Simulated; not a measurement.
# BP (F-43m): Na_B, q = −2, part 2 of 2

One charge state (−2) of a substitutional impurity in BP (F-43m), run in a cell of 54 host atoms with 1 B taken out and 1 Na put in.

Plane-wave PAW DFT, r2SCAN; relaxation and single points of a defect supercell at fixed charge in a uniform background.

So far: The structure; Relaxation, r2SCAN.

## 3. Levels and charges at this geometry

Level of this step: plane-wave PAW DFT, r2SCAN; single point of a charged defect supercell on the structure relaxed with r2SCAN; PAW set soft_1.

This run also reports how far each state near the gap is spread.

File qm2.point/input.yaml:

```yaml
crystal:
  checkpoint: "../qm2.relax.run"
  host: checkpoint
total_charge: -2
basis:
  ecutwfc: 500
  xc_grid: 2
hamiltonian:
  xc: r2scan
  pseudopotentials: { kind: paw, paw: { folder: soft_1 } }
kpoints:
  mp_grid: { grid: [2, 2, 2], shift: [0.5, 0.5, 0.5] }
scf:
  occupations: { method: fixed }
  max_iter: 60
output:
  forces: true
  eigenvalues: true
  charged_corrections:
    epsilon: 9.31
    static_epsilon: 9.42
    defect_position: [0.666667, 0.333333, 0.666667]
  eigenstates: { localisation: true }
  populations: true
checkpoint:
  read: "../qm2.relax.run"
  write: "../qm2.point.run"
  compress: false
  write_wavefunctions: false
  write_every: 100000
```

Launch:

```
dft run input.yaml --threads 4 --pin off --max-ram 7536MiB --backend cpu --events-out ev --progress --plain --runs-dir out
```

Numbers of over 12 decimals in the logs are rounded to 6 here.

Output:

```text
[...]
crystal.checkpoint: the structure is that of <dir>, a `relax` run, at its step 12: its result, under r2scan at a charge of -2 e; 54 atoms read, 0 with a starting moment; crystal.structure_sha256 for this input is
[...]
Crystal: 54 atoms, lattice volume = 630.129 Å³
Basis set: ecut = 500 eV, 16049 PW (Γ), exchange–correlation on 144×144×144 points (8 copies of the dense FFT grid, shifted against one another)
Bands: 166, of which v1, the nominal top of the filled ones, is band 112 counted from 1 (111 counted from 0)
Symmetry: 1 space group operations
[...]
k-points: 4 of 8 (time reversal used)
[...]
SCF iter   1: F=—  HF=-26055.870917 eV  |F-HF|=—  |Δ(HF+E_count)|=         —  Δρ=1.67e-6  dr2=1.54e-8  dr2_τ=7.34e-10  ethr=2.18e-11  ⟨swp⟩=3.0  Hψ=1556  notcnv=0
[...]
SCF iter   2: F=-26055.870917 eV  HF=-26055.870917 eV  |F-HF|=4.01e-9  |Δ(HF+E_count)|=   6.67e-9  Δρ=1.05e-6  dr2=5.87e-9  dr2_τ=2.38e-10  ethr=6.87e-12  ⟨swp⟩=3.2  Hψ=1237  notcnv=0
SCF 1 converged in 2 iterations: F = -26055.870917 eV  dr2 = 5.87e-9
[...]
SCF converged after 2 iterations
Free energy (F): -26055.870917 eV
[...]
Internal energy: -26055.870917 eV  (E = F + TS)
E sigma→0 (E₀):  -26055.870917 eV
Fermi energy:    10.192478 eV
[...]
--- Forces (eV/Å), atoms counted from 1 ---
  atom   1  B     -0.00137973    -0.00065446    -0.00376344
  atom   2  P      0.00182108     0.00135296     0.00191796
  [... 6 atoms left out ...]
  atom   9  B      0.00225122     0.00137993    -0.00384197
  [... 12 atoms left out ...]
  atom  22  P     -0.00437317    -0.00431890     0.00852725
  [... 1 atom left out ...]
  atom  24  P      0.00094548    -0.00051274    -0.00242502
  [... 3 atoms left out ...]
  atom  28  P     -0.00065528    -0.00899889    -0.00330857
  atom  29  B     -0.00188516     0.00238364    -0.00130924
  [... 10 atoms left out ...]
  atom  40  P     -0.00896835    -0.00022827    -0.00335177
  atom  41  B      0.00270067    -0.00144152    -0.00097757
  [... 3 atoms left out ...]
  atom  45  B      0.00387241     0.00346509    -0.00316462
  [... 1 atom left out ...]
  atom  47  Na     0.00624288     0.00666126     0.00790482
  [... 3 atoms left out ...]
  atom  51  B      0.00160171     0.00249957    -0.00457739
  [... 3 atoms left out ...]
  max |Σ_I F_I| component: 4.62e-3 eV/Å
--- Charged-cell corrections in eV (Makov–Payne, q = -2.000 e, ε = 9.310 of the electrons, 9.420 with the ions) ---
[...]
E_corr1          = +1.042146  (monopole, q²α_M/2εL)
  F Makov-Payne    = n/a  (the rows are of the electrons' constant alone; dft place-levels tells what screens the charge)
[...]
--- Band table (eV) ---
[...]
[... further k-points left out ...]
--- Löwdin populations: 54 sites ---
  site symbol       q [e]
     0      B      3.6587
     1      P      4.2648
  [... 6 atoms left out ...]
     8      B      3.6947
  [... 12 atoms left out ...]
    21      P      4.8135
  [... 1 atom left out ...]
    23      P      4.7005
  [... 3 atoms left out ...]
    27      P      4.8157
    28      B      3.6705
  [... 10 atoms left out ...]
    39      P      4.8157
    40      B      3.6705
  [... 3 atoms left out ...]
    44      B      3.6947
  [... 1 atom left out ...]
    46     Na      8.3061
  [... 3 atoms left out ...]
    50      B      3.6947
  [... 3 atoms left out ...]
  spilling = 0.008772 (of n_electrons = 224.000000)
```

Run time: 9.2 s. Hardware: 4 threads of Intel Xeon 6975P-C (Granite Rapids), shared host; peak memory 2.7 GiB.

From eigenstates.tsv, first k-point; energies on the run's zero. The participation number counts the atoms that a state is spread over, of 54; bands count from 0.

```csv
spin,band,energy (eV),occupation,participation,largest share on,share
both,106,8.013,2.00,42.4,B43,0.05
both,107,8.617,2.00,44.1,B3,0.03
both,108,8.675,2.00,45.6,P24,0.05
both,109,9.477,2.00,14.3,P24,0.20
both,110,9.772,2.00,14.6,P22,0.20
both,111,10.193,2.00,10.0,P28,0.21
both,112,11.090,0.00,50.7,P18,0.03
both,113,11.097,0.00,49.0,P18,0.03
both,114,11.133,0.00,49.5,P18,0.04
both,115,11.335,0.00,43.7,P48,0.03
both,116,11.413,0.00,42.9,B17,0.04
```

Under r2SCAN at the first k-point of a 2×2×2 shifted mesh, the highest filled state is spread over 10 of 54 atoms, and the lowest empty one, 0.90 eV above it, is spread over 51 of 54 atoms.

Löwdin populations of the atoms near the centre, and their excess over far atoms of the same element, which can also hold differences between inequivalent host sites (the log counts sites from 0):

```csv
atom,distance from the centre (Å),electrons,excess
Na47,0.63,8.306,-
P22,2.10,4.813,0.512
P40,2.10,4.816,0.514
P28,2.10,4.816,0.514
P24,2.89,4.701,0.399
B29,3.22,3.671,0.016
B41,3.22,3.671,0.016
B45,3.22,3.695,0.040
```

From the caveats of place-levels on the r2SCAN run of this state at a 2×2×2 shifted mesh, each cut to its opening words:

- charge −2: it parts from the run at its places by a charge that spreads by about 1.6 Å along one vector (1.4 Å or more is wide), by its potential at epsilon 9.31, taken [...]
- charge −2: a band-filling correction moves a carrier to the host's band edge, which changes its energy by -0.004 eV
- charge −2: its alignment with the host at atomic sites is doubtful: the mean over the far sites moves by +0.2378 eV from their farther parts to their nearer, more than [...]

## 4. Summary of results

* charge: −2
* total moment: none, the run has no spin polarisation
* energy gained in the first finished relaxation of this state as set up: 7.29 eV, from the randomly displaced start
* largest displacement from the ideal sites: 0.92 Å
* neighbours of Na47: P 2.26, P 2.39, P 2.39, P 2.39, B 2.76, B 2.76, B 2.77 Å
* move of Na47 off its site: 0.62 Å
* highest filled state at the first k-point: spread over 10 of 54 atoms
* lowest empty state at the first k-point: 0.90 eV above it, spread over 51 of 54 atoms

What this shows: At charge −2 the cell relaxes by 7.29 eV from its start (a figure that depends in part on that start) in its first finished relaxation; after the last one (r2SCAN) atoms stand up to 0.92 Å from the ideal sites; at the first k-point the highest filled state is spread over 10 of 54 atoms and the lowest empty one lies 0.90 eV above it. place-levels (r2SCAN) holds charge −2 at 0 μB (lowest) and 2 μB (0.95 eV over the lowest), and puts (−1/−2) at 1.46 eV (with band filling) above the valence top, with a gap of 1.41 eV. The energy fell by 7.290 eV from the randomly displaced start; against the sites as typed, P24 ends farthest off, by 0.92 Å, once the mean shift is taken out. Na47 ends 0.63 Å from where it was put, so the defect's name tells the start alone. Against a neutral run at the same places, place-levels reads the difference in charge as wide (1.62 Å where it is widest against the cell, wide from 1.36 Å); the carrier so read can be that of either run. Limits: r2SCAN makes the gap too small and tends to spread out bound carriers.

[Logs are printed without paths, hosts, clocks, repeated set-up lines and the standing remarks that a program may print on its own settings, such as how far it seeks lower states.]

[Hosts, paths, dates, database ids (printed as entryN), source tags and the programs' standing remarks are cut or masked in the printed files.]

[A defect's name tells the site on which it was built; relaxed atoms can leave that site.]

[For some hosts the program warned that the k-mesh of the response run may be too coarse for force constants and the static dielectric constant; such warnings are not shown here.]
